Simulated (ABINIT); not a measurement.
## TlBr (Pm-3m): G0W0 with ABINIT, start to end

How does a plane-wave GW calculation on TlBr (Pm-3m) run from the first input to the gap?

Main program and level: ABINIT 10.8.3; PBE and many-body steps on it, plane waves.

### Step 1. Set-up

It takes space group Pm-3m (No. 221, cubic). Conventional cell: a = 3.980 Å, b = 3.980 Å, c = 3.980 Å, α = 90.00°, β = 90.00°, γ = 90.00°. Tl has 8 Br at 3.45 Å nearest. Nearest to Br lie 8 Tl at 3.45 Å. Farther neighbours and most contacts between anions are not listed.

The cell and positions come from the Crystallography Open Database and are kept as given unless a step says otherwise.

### Step 2. Ground state

This step: ABINIT 10.8.3; DFT, PBE with spin-orbit coupling, plane waves, norm-conserving pseudopotentials.

The ground-state density comes first.

File run.abi:

```
acell 3*1.0 Angstrom
rprim 
  3.980000000000 0.000000000000 0.000000000000
  0.000000000000 3.980000000000 0.000000000000
  0.000000000000 0.000000000000 3.980000000000
ntypat 2
znucl 81 35
natom 2
typat 1 2
xred 
  0.000000000000 0.000000000000 0.000000000000
  0.500000000000 0.500000000000 0.500000000000
pp_dirpath "pseudos"
pseudos "Tl.upf, Br.upf"
ecut 27
nspinor 2
ngkpt 4 4 4
nshiftk 1
shiftk 0 0 0
kptopt 1
chksymbreak 0
nband 30
occopt 1
tolvrs 1e-10
nstep 60
prtwf 0
optforces 0
optstress 0
indata_prefix "in"
outdata_prefix "out"
tmpdata_prefix "tmp"
```

On the command line:

```bash
$ OMP_NUM_THREADS=1 mpirun -n 4 abinit run.abi > log
```

Numbers of over 12 decimals in the logs are rounded to 6 here.

Output:

```text
.Version 10.8.3 of ABINIT. v10.8.2 released Aug 2026.

 Symmetries : space group Pm -3 m (#221); Bravais cP (primitive cubic)
================================================================================
 Values of the parameters that define the memory need of the present run
     intxc =       0    ionmov =       0      iscf =       7    lmnmax =      16
     lnmax =      16     mgfft =      36  mpssoang =       5    mqgrid =    3001
     natom =       2  nloc_mem =       1    nspden =       1   nspinor =       2
    nsppol =       1      nsym =      48    n1xccc =    2501    ntypat =       2
    occopt =       1   xclevel =       2
-    mband =          30        mffmem =           1         mkmem =           3
       mpw =        2897          nfft =       46656          nkpt =          10
================================================================================
  Rough estimation (10% accuracy) of disk space for files :
================================================================================

--------------------------------------------------------------------------------
------------- Echo of variables that govern the present computation ------------
--------------------------------------------------------------------------------
 -outvars: echo values of preprocessed input variables --------
            acell      1.8897261259E+00  1.8897261259E+00  1.8897261259E+00 Bohr

      chksymbreak           0
             ecut      2.70000000E+01 Hartree
-          fftalg         312

              ixc     -101130
              kpt      0.00000000E+00  0.00000000E+00  0.00000000E+00
                       2.50000000E-01  0.00000000E+00  0.00000000E+00
                       5.00000000E-01  0.00000000E+00  0.00000000E+00
                       2.50000000E-01  2.50000000E-01  0.00000000E+00
                       5.00000000E-01  2.50000000E-01  0.00000000E+00
                       5.00000000E-01  5.00000000E-01  0.00000000E+00
                       2.50000000E-01  2.50000000E-01  2.50000000E-01
                       5.00000000E-01  2.50000000E-01  2.50000000E-01
                       5.00000000E-01  5.00000000E-01  2.50000000E-01
                       5.00000000E-01  5.00000000E-01  5.00000000E-01
         kptrlatt        4    0    0      0    4    0      0    0    4
          kptrlen      3.00844399E+01
P           mkmem           3
            natom           2
            nband          30
            ngfft          36      36      36
             nkpt          10
          nspinor           2
            nstep          60
             nsym          48
           ntypat           2
              occ      1.000000  1.000000  1.000000  1.000000  1.000000  1.000000
                       1.000000  1.000000  1.000000  1.000000  1.000000  1.000000
                       1.000000  1.000000  1.000000  1.000000  1.000000  1.000000
                       1.000000  1.000000  0.000000  0.000000  0.000000  0.000000
                       0.000000  0.000000  0.000000  0.000000  0.000000  0.000000
        optforces           0
        optstress           0
            prtwf           0
            rprim      3.9800000000E+00  0.0000000000E+00  0.0000000000E+00
                       0.0000000000E+00  3.9800000000E+00  0.0000000000E+00
[...]
spgroup         221

           tolvrs      1.00000000E-10

             xred      0.0000000000E+00  0.0000000000E+00  0.0000000000E+00
[...]
znucl       81.00000   35.00000

================================================================================

 chkinp: Checking input parameters for consistency.

================================================================================
== DATASET  1 ==================================================================
-   mpi_nproc: 4, omp_nthreads: 1 (-1 if OMP is not activated)

--- !DatasetInfo
iteration_state: {dtset: 1, }
dimensions: {natom: 2, nkpt: 10, mband: 30, nsppol: 1, nspinor: 2, nspden: 1, mpw: 2897, }
cutoff_energies: {ecut:  27.0, pawecutdg:  -1.0, }
electrons: {nelect:   2.00000000E+01, charge:   0.00000000E+00, occopt:   1.00000000E+00, tsmear:   1.00000000E-02, }

 Real(R)+Recip(G) space primitive vectors, cartesian coordinates (Bohr,Bohr^-1):
 R(1)=  7.5211100  0.0000000  0.0000000  G(1)=  0.1329591  0.0000000  0.0000000
 R(2)=  0.0000000  7.5211100  0.0000000  G(2)=  0.0000000  0.1329591  0.0000000
 R(3)=  0.0000000  0.0000000  7.5211100  G(3)=  0.0000000  0.0000000  0.1329591
 Unit cell volume ucvol=  4.2544735E+02 bohr^3
 Angles (23,13,12)=  9.00000000E+01  9.00000000E+01  9.00000000E+01 degrees

 getcut: wavevector=  0.0000  0.0000  0.0000  ngfft=  36  36  36
         ecut(hartree)=     27.000   => boxcut(ratio)=   2.04632

--- Pseudopotential description ------------------------------------------------
- Tl Generated using ONCVPSP code by D. R. Hamann
- 81.00000  13.00000  180423                  znucl, zion, pspdat
12 -101130 2 -1 2130                          pspcod,pspxc,lmax,lloc,mmax
     nproj     2     4     3     0
     spin-orbit psp
        nprojso     4     3     0
  pspatm : epsatm=   37.36443477
         --- l  ekb(1:nproj) -->
[...]
1    3.743212    0.709844    0.060814    0.000186
             2   -2.679945   -0.584149   -0.000087
  spin-orbit 1   -1.010578    0.467182    0.118282   -0.002153
  spin-orbit 2    0.120479    0.033645   -0.000924
 pspatm: atomic psp has been read  and splines computed

- Br Generated using ONCVPSP code by D. R. Hamann
- 35.00000   7.00000  180423                  znucl, zion, pspdat
12 -101130 2 -1 1110                          pspcod,pspxc,lmax,lloc,mmax
     nproj     2     3     3     0
     spin-orbit psp
        nprojso     4     4     0
  pspatm : epsatm=   11.65225461
         --- l  ekb(1:nproj) -->
             0    0.878030    8.455347
             1    5.296960    0.884184    0.010490
             2    2.601663    0.386433    0.000588
  spin-orbit 1    0.408712   -0.253934    0.061012   -0.000372
  spin-orbit 2    0.108928   -0.011508    0.005488   -0.000068
 pspatm: atomic psp has been read  and splines computed

   9.80333787E+02                                ecore*ucvol(ha*bohr**3)
--------------------------------------------------------------------------------

_setup2: Arith. and geom. avg. npw (full set) are    2847.922    2847.896

================================================================================

--- !BeginCycle
iteration_state: {dtset: 1, }
solver: {iscf: 7, nstep: 60, nline: 4, wfoptalg: 0, }
tolerances: {tolvrs: 1.00E-10, }

     iter   Etot(hartree)      deltaE(h)  residm     vres2
 ETOT  1  -76.298378404291    -7.630E+01 2.207E-01 7.407E+01
 ETOT  2  -76.451575461845    -1.532E-01 8.717E-03 7.635E+00
 ETOT  3  -76.454108066487    -2.533E-03 1.027E-03 2.429E-01
 ETOT  4  -76.454129752895    -2.169E-05 7.850E-04 2.335E-02
 ETOT  5  -76.454132187881    -2.435E-06 6.261E-04 7.878E-04
 ETOT  6  -76.454132464880    -2.770E-07 6.424E-04 6.765E-05
 ETOT  7  -76.454132477939    -1.306E-08 5.117E-04 5.494E-07
 ETOT  8  -76.454132478042    -1.028E-10 4.787E-04 1.809E-08
 ETOT  9  -76.454132478043    -1.378E-12 3.197E-04 2.189E-10
 ETOT 10  -76.454132478047    -3.794E-12 2.464E-04 1.562E-12

 At SCF step   10       vres2   =  1.56E-12 < tolvrs=  1.00E-10 =>converged.

--- !ResultsGS
iteration_state: {dtset: 1, }
comment   : Summary of ground state results
lattice_vectors:
- [  7.5211100,   0.0000000,   0.0000000, ]
- [  0.0000000,   7.5211100,   0.0000000, ]
- [  0.0000000,   0.0000000,   7.5211100, ]
lattice_lengths: [   7.52111,    7.52111,    7.52111, ]
lattice_angles: [ 90.000,  90.000,  90.000, ] # degrees, (23, 13, 12)
lattice_volume:   4.2544735E+02
convergence: {deltae: -3.794E-12, res2:  1.562E-12, residm:  2.464E-04, diffor:  0.000E+00, }
etotal    :  -7.64541325E+01
entropy   :   0.00000000E+00
fermie    :   8.22433594E-02
cartesian_stress_tensor: null
pressure_GPa: null
xred      :
- [  0.0000E+00,   0.0000E+00,   0.0000E+00, Tl]
- [  5.0000E-01,   5.0000E-01,   5.0000E-01, Br]
cartesian_forces: null
force_length_stats: {min: null, max: null, mean: null, }

 Integrated electronic density in atomic spheres:
 ------------------------------------------------
 Atom  Sphere_radius  Integrated_density
    1        2.00000          9.43831480
    2        2.00000          4.24750182
================================================================================

 ----iterations are completed or convergence reached----

 Mean square residual over all n,k,spin=   20.607E-07; max=  24.636E-05
 reduced coordinates (array xred) for    2 atoms
       0.000000000000      0.000000000000      0.000000000000
       0.500000000000      0.500000000000      0.500000000000
 rms dE/dt=  0.0000E+00; max dE/dt=  0.0000E+00; dE/dt below (all hartree)
    1       0.000000000000      0.000000000000      0.000000000000
    2       0.000000000000      0.000000000000      0.000000000000

 cartesian coordinates (angstrom) at end:
    1      0.000000     0.000000     0.000000
    2      1.990000     1.990000     1.990000
 length scales=  1.889726125908  1.889726125908  1.889726125908 bohr
              =  1.000000000000  1.000000000000  1.000000000000 angstroms
 prteigrs : about to open file out_EIG
 Fermi (or HOMO) energy (hartree) =   0.08224   Average Vxc (hartree)=  -0.33861
 Eigenvalues (hartree) for nkpt=  10  k points:
 kpt#   1, nband= 30, wtk=  0.01563, kpt=  0.0000  0.0000  0.0000 (reduced coord)
  -0.42442   -0.42442   -0.33361   -0.33361   -0.33361   -0.33361   -0.25465   -0.25465
  -0.25465   -0.25465   -0.25026   -0.25026   -0.08926   -0.08926    0.01855    0.01855
   0.03897    0.03897    0.03897    0.03897    0.28921    0.28921    0.33908    0.33908
   0.33908    0.33908    0.36837    0.36837    0.36837    0.36837
 prteigrs : prtvol=0 or 1, do not print more k-points.

--- !EnergyTerms
iteration_state     : {dtset: 1, }
comment             : Components of total free energy in Hartree
kinetic             :  3.57310680579742E+01
hartree             :  1.39852706611228E+01
xc                  : -2.42460920162300E+01
Ewald energy        : -5.08224982078209E+01
psp_core            :  2.30424234171849E+00
local_psp           : -4.50558673366378E+01
non_local_psp       : -8.35025597817415E+00
total_energy        : -7.64541324780473E+01
total_energy_eV     : -2.08042292896155E+03
band_energy         : -3.68630182603305E+00

== END DATASET(S) ==============================================================
================================================================================

 -outvars: echo values of variables after computation  --------
           etotal     -7.6454132478E+01
            nband          30
             nkpt          10
          spgroup         221
 [... the other variables as echoed above ...]

 Calculation completed.
```

It took 22 s on 4 MPI ranks of Arm Neoverse V2, shared host; peak memory 0.3 GiB; 86 s of CPU time.

This step gave:

- total energy: -2080.4229 eV
- gap: 1.241 eV
- k of the valence top: 0.5, 0, 0
- k of the conduction bottom: 0.5, 0.5, 0.5
- least direct gap: 1.644 eV

The gap is indirect, with the least direct gap 0.40 eV higher.

### Step 3. Bands along the symmetry lines

The cheap functional maps the bands first; the places of the edges decide which points the dearer methods must see.

File run.abi:

```
acell 3*1.0 Angstrom
rprim 
  3.980000000000 0.000000000000 0.000000000000
  0.000000000000 3.980000000000 0.000000000000
  0.000000000000 0.000000000000 3.980000000000
ntypat 2
znucl 81 35
natom 2
typat 1 2
xred 
  0.000000000000 0.000000000000 0.000000000000
  0.500000000000 0.500000000000 0.500000000000
pp_dirpath "pseudos"
pseudos "Tl.upf, Br.upf"
ecut 27
nspinor 2
iscf -2
irdden 1
kptopt 0
nkpt 26
kpt 
  0.00000000 0.00000000 0.00000000
  0.00000000 0.12500000 0.00000000
  0.00000000 0.25000000 0.00000000
  0.00000000 0.37500000 0.00000000
  0.00000000 0.50000000 0.00000000
  0.12500000 0.50000000 0.00000000
  0.25000000 0.50000000 0.00000000
  0.37500000 0.50000000 0.00000000
  0.50000000 0.50000000 0.00000000
  0.37500000 0.37500000 0.00000000
  0.25000000 0.25000000 0.00000000
  0.12500000 0.12500000 0.00000000
  0.00000000 0.00000000 0.00000000
  0.12500000 0.12500000 0.12500000
  0.25000000 0.25000000 0.25000000
  0.37500000 0.37500000 0.37500000
  0.50000000 0.50000000 0.50000000
  0.37500000 0.50000000 0.37500000
  0.25000000 0.50000000 0.25000000
  0.12500000 0.50000000 0.12500000
  0.00000000 0.50000000 0.00000000
  0.50000000 0.50000000 0.50000000
  0.50000000 0.50000000 0.37500000
  0.50000000 0.50000000 0.25000000
  0.50000000 0.50000000 0.12500000
  0.50000000 0.50000000 0.00000000
istwfk *1
nband 36
nbdbuf 6
tolwfr 1e-08
nstep 40
prtwf 0
prtvol 0
indata_prefix "in"
outdata_prefix "out"
tmpdata_prefix "tmp"
```

Output:

```text
.Version 10.8.3 of ABINIT. v10.8.2 released Aug 2026.

 Symmetries : space group Pm -3 m (#221); Bravais cP (primitive cubic)
[... echo of the input left out ...]
== DATASET  1 ==================================================================
-   mpi_nproc: 4, omp_nthreads: 1 (-1 if OMP is not activated)

--- !DatasetInfo
iteration_state: {dtset: 1, }
dimensions: {natom: 2, nkpt: 26, mband: 36, nsppol: 1, nspinor: 2, nspden: 1, mpw: 2897, }
cutoff_energies: {ecut:  27.0, pawecutdg:  -1.0, }
electrons: {nelect:   2.00000000E+01, charge:   0.00000000E+00, occopt:   1.00000000E+00, tsmear:   1.00000000E-02, }

 Real(R)+Recip(G) space primitive vectors, cartesian coordinates (Bohr,Bohr^-1):
 R(1)=  7.5211100  0.0000000  0.0000000  G(1)=  0.1329591  0.0000000  0.0000000
 R(2)=  0.0000000  7.5211100  0.0000000  G(2)=  0.0000000  0.1329591  0.0000000
 R(3)=  0.0000000  0.0000000  7.5211100  G(3)=  0.0000000  0.0000000  0.1329591
 Unit cell volume ucvol=  4.2544735E+02 bohr^3
 Angles (23,13,12)=  9.00000000E+01  9.00000000E+01  9.00000000E+01 degrees

 getcut: wavevector=  0.0000  0.0000  0.0000  ngfft=  36  36  36
         ecut(hartree)=     27.000   => boxcut(ratio)=   2.04632

--- Pseudopotential description ------------------------------------------------
- Tl Generated using ONCVPSP code by D. R. Hamann
- 81.00000  13.00000  180423                  znucl, zion, pspdat
12 -101130 2 -1 2130                          pspcod,pspxc,lmax,lloc,mmax
     nproj     2     4     3     0
     spin-orbit psp
        nprojso     4     3     0
  pspatm : epsatm=   37.36443477
         --- l  ekb(1:nproj) -->
             0    0.879069    6.241301
             1    3.743212    0.709844    0.060814    0.000186
             2   -2.679945   -0.584149   -0.000087
  spin-orbit 1   -1.010578    0.467182    0.118282   -0.002153
  spin-orbit 2    0.120479    0.033645   -0.000924
 pspatm: atomic psp has been read  and splines computed

- Br Generated using ONCVPSP code by D. R. Hamann
- 35.00000   7.00000  180423                  znucl, zion, pspdat
12 -101130 2 -1 1110                          pspcod,pspxc,lmax,lloc,mmax
     nproj     2     3     3     0
     spin-orbit psp
        nprojso     4     4     0
  pspatm : epsatm=   11.65225461
         --- l  ekb(1:nproj) -->
             0    0.878030    8.455347
             1    5.296960    0.884184    0.010490
             2    2.601663    0.386433    0.000588
  spin-orbit 1    0.408712   -0.253934    0.061012   -0.000372
  spin-orbit 2    0.108928   -0.011508    0.005488   -0.000068
 pspatm: atomic psp has been read  and splines computed

--------------------------------------------------------------------------------

================================================================================
 prteigrs : about to open file out_EIG
 Non-SCF case, kpt    1 (  0.00000  0.00000  0.00000), residuals and eigenvalues=
[...]
Non-SCF case, kpt    2 (  0.00000  0.12500  0.00000), residuals and eigenvalues=
[...]
Non-SCF case, kpt    3 (  0.00000  0.25000  0.00000), residuals and eigenvalues=
[...]
Non-SCF case, kpt   25 (  0.50000  0.50000  0.12500), residuals and eigenvalues=
[...]
Non-SCF case, kpt   26 (  0.50000  0.50000  0.00000), residuals and eigenvalues=
[...]
3.5450E-01  3.5450E-01  3.6403E-01  3.6403E-01  4.6002E-01  4.6002E-01
  4.6784E-01  4.6784E-01  4.6905E-01  4.6905E-01  6.1298E-01  6.1523E-01

--- !ResultsGS
iteration_state: {dtset: 1, }
comment   : Summary of ground state results
lattice_vectors:
- [  7.5211100,   0.0000000,   0.0000000, ]
- [  0.0000000,   7.5211100,   0.0000000, ]
- [  0.0000000,   0.0000000,   7.5211100, ]
lattice_lengths: [   7.52111,    7.52111,    7.52111, ]
lattice_angles: [ 90.000,  90.000,  90.000, ] # degrees, (23, 13, 12)
lattice_volume:   4.2544735E+02
convergence: {deltae:  0.000E+00, res2:  0.000E+00, residm:  9.932E-09, diffor:  0.000E+00, }
etotal    :  -7.64541325E+01
entropy   :   0.00000000E+00
fermie    :   8.22433594E-02
cartesian_stress_tensor: null
pressure_GPa: null
xred      :
- [  0.0000E+00,   0.0000E+00,   0.0000E+00, Tl]
- [  5.0000E-01,   5.0000E-01,   5.0000E-01, Br]
cartesian_forces: null
force_length_stats: {min: null, max: null, mean: null, }

 Integrated electronic density in atomic spheres:
 ------------------------------------------------
 Atom  Sphere_radius  Integrated_density
    1        2.00000          9.43831480
    2        2.00000          4.24750182
================================================================================

 ----iterations are completed or convergence reached----

 Mean square residual over all n,k,spin=   52.667E-10; max=  99.317E-10
 reduced coordinates (array xred) for    2 atoms
       0.000000000000      0.000000000000      0.000000000000
       0.500000000000      0.500000000000      0.500000000000

 cartesian coordinates (angstrom) at end:
[...]
length scales=  1.889726125908  1.889726125908  1.889726125908 bohr
              =  1.000000000000  1.000000000000  1.000000000000 angstroms
 prteigrs : about to open file out_EIG
 Eigenvalues (hartree) for nkpt=  26  k points:
 kpt#   1, nband= 36, wtk=  1.00000, kpt=  0.0000  0.0000  0.0000 (reduced coord)
[...]
kpt#   2, nband= 36, wtk=  1.00000, kpt=  0.0000  0.1250  0.0000 (reduced coord)
[...]
kpt#   3, nband= 36, wtk=  1.00000, kpt=  0.0000  0.2500  0.0000 (reduced coord)
[...]
kpt#  25, nband= 36, wtk=  1.00000, kpt=  0.5000  0.5000  0.1250 (reduced coord)
[...]
0.52116    0.52116    0.62655    0.62721
 kpt#  26, nband= 36, wtk=  1.00000, kpt=  0.5000  0.5000  0.0000 (reduced coord)
[...]
-0.02673   -0.02673    0.05421    0.05421    0.23626    0.23626    0.26993    0.26993
   0.35450    0.35450    0.36403    0.36403    0.46002    0.46002    0.46784    0.46784
   0.46905    0.46905    0.61298    0.61523

== END DATASET(S) ==============================================================
================================================================================

 -outvars: echo values of variables after computation  --------
            nband          36
             nkpt          26
          spgroup         221
 [... the other variables as echoed above ...]

 Calculation completed.
```

Run time: 27 s. Hardware: 4 MPI ranks; peak memory 0.33 GiB; 1.8 min of CPU time.

This step gave:

| Quantity | Value |
| --- | --- |
| gap | 1.241 eV |
| k of the valence top | 0, 0.5, 0 |
| k of the conduction bottom | 0.5, 0.5, 0.5 |
| least direct gap | 1.644 eV |

The gap is 1.241 eV, as in the run before at this level.

Electronic bands along the path, in eV, zero at the top of the highest filled band:

```csv
point,band 17,band 18,band 19,band 20,band 21,band 22,band 23,band 24
Γ,-1.18,-1.18,-1.18,-1.18,5.63,5.63,6.99,6.99
halfway,-0.94,-0.94,-0.86,-0.86,3.73,3.73,5.91,5.91
X,-0.68,-0.68,0.00,0.00,1.64,1.64,5.14,5.14
halfway,-1.21,-1.21,-0.76,-0.76,3.13,3.13,4.92,4.92
M,-2.97,-2.97,-0.76,-0.76,4.19,4.19,5.11,5.11
halfway,-0.99,-0.99,-0.37,-0.37,3.30,3.30,5.24,5.24
Γ,-1.18,-1.18,-1.18,-1.18,5.63,5.63,6.99,6.99
halfway,-1.75,-1.75,-0.61,-0.61,3.58,3.58,4.79,4.79
R,-1.84,-1.84,-1.84,-1.84,1.24,1.24,2.43,2.43
halfway,-1.54,-1.54,-1.34,-1.34,2.91,2.91,3.86,3.86
X,-0.68,-0.68,0.00,0.00,1.64,1.64,5.14,5.14
jump to R,-1.84,-1.84,-1.84,-1.84,1.24,1.24,2.43,2.43
halfway,-2.50,-2.50,-1.41,-1.41,2.70,2.70,3.66,3.66
M,-2.97,-2.97,-0.76,-0.76,4.19,4.19,5.11,5.11
```

(Part 1 of 2 ends here.)

[Paths, hosts, dates, memory and timing lines, banners, echoed tables and standing remarks are left out of the program output.]

[Logs are printed without paths, hosts, clocks, repeated set-up lines and the standing remarks that a program may print on its own settings, such as how far it seeks lower states.]

[Runs of the session that timed out or met a known fault of the program may be left out.]

[Hosts, paths, dates, database ids (printed as entryN), source tags and the programs' standing remarks are cut or masked in the printed files.]

[G0W0 gaps are taken among the corrected bands and points alone; a level outside them can change the order at an edge.]

[Where the unnamed code stands beside ABINIT at settings called matched, ABINIT's density can come from a denser mesh and the files from another edition; pairs whose starting gaps differed by over 0.03 eV were left out, so agreement reads better than it is.]
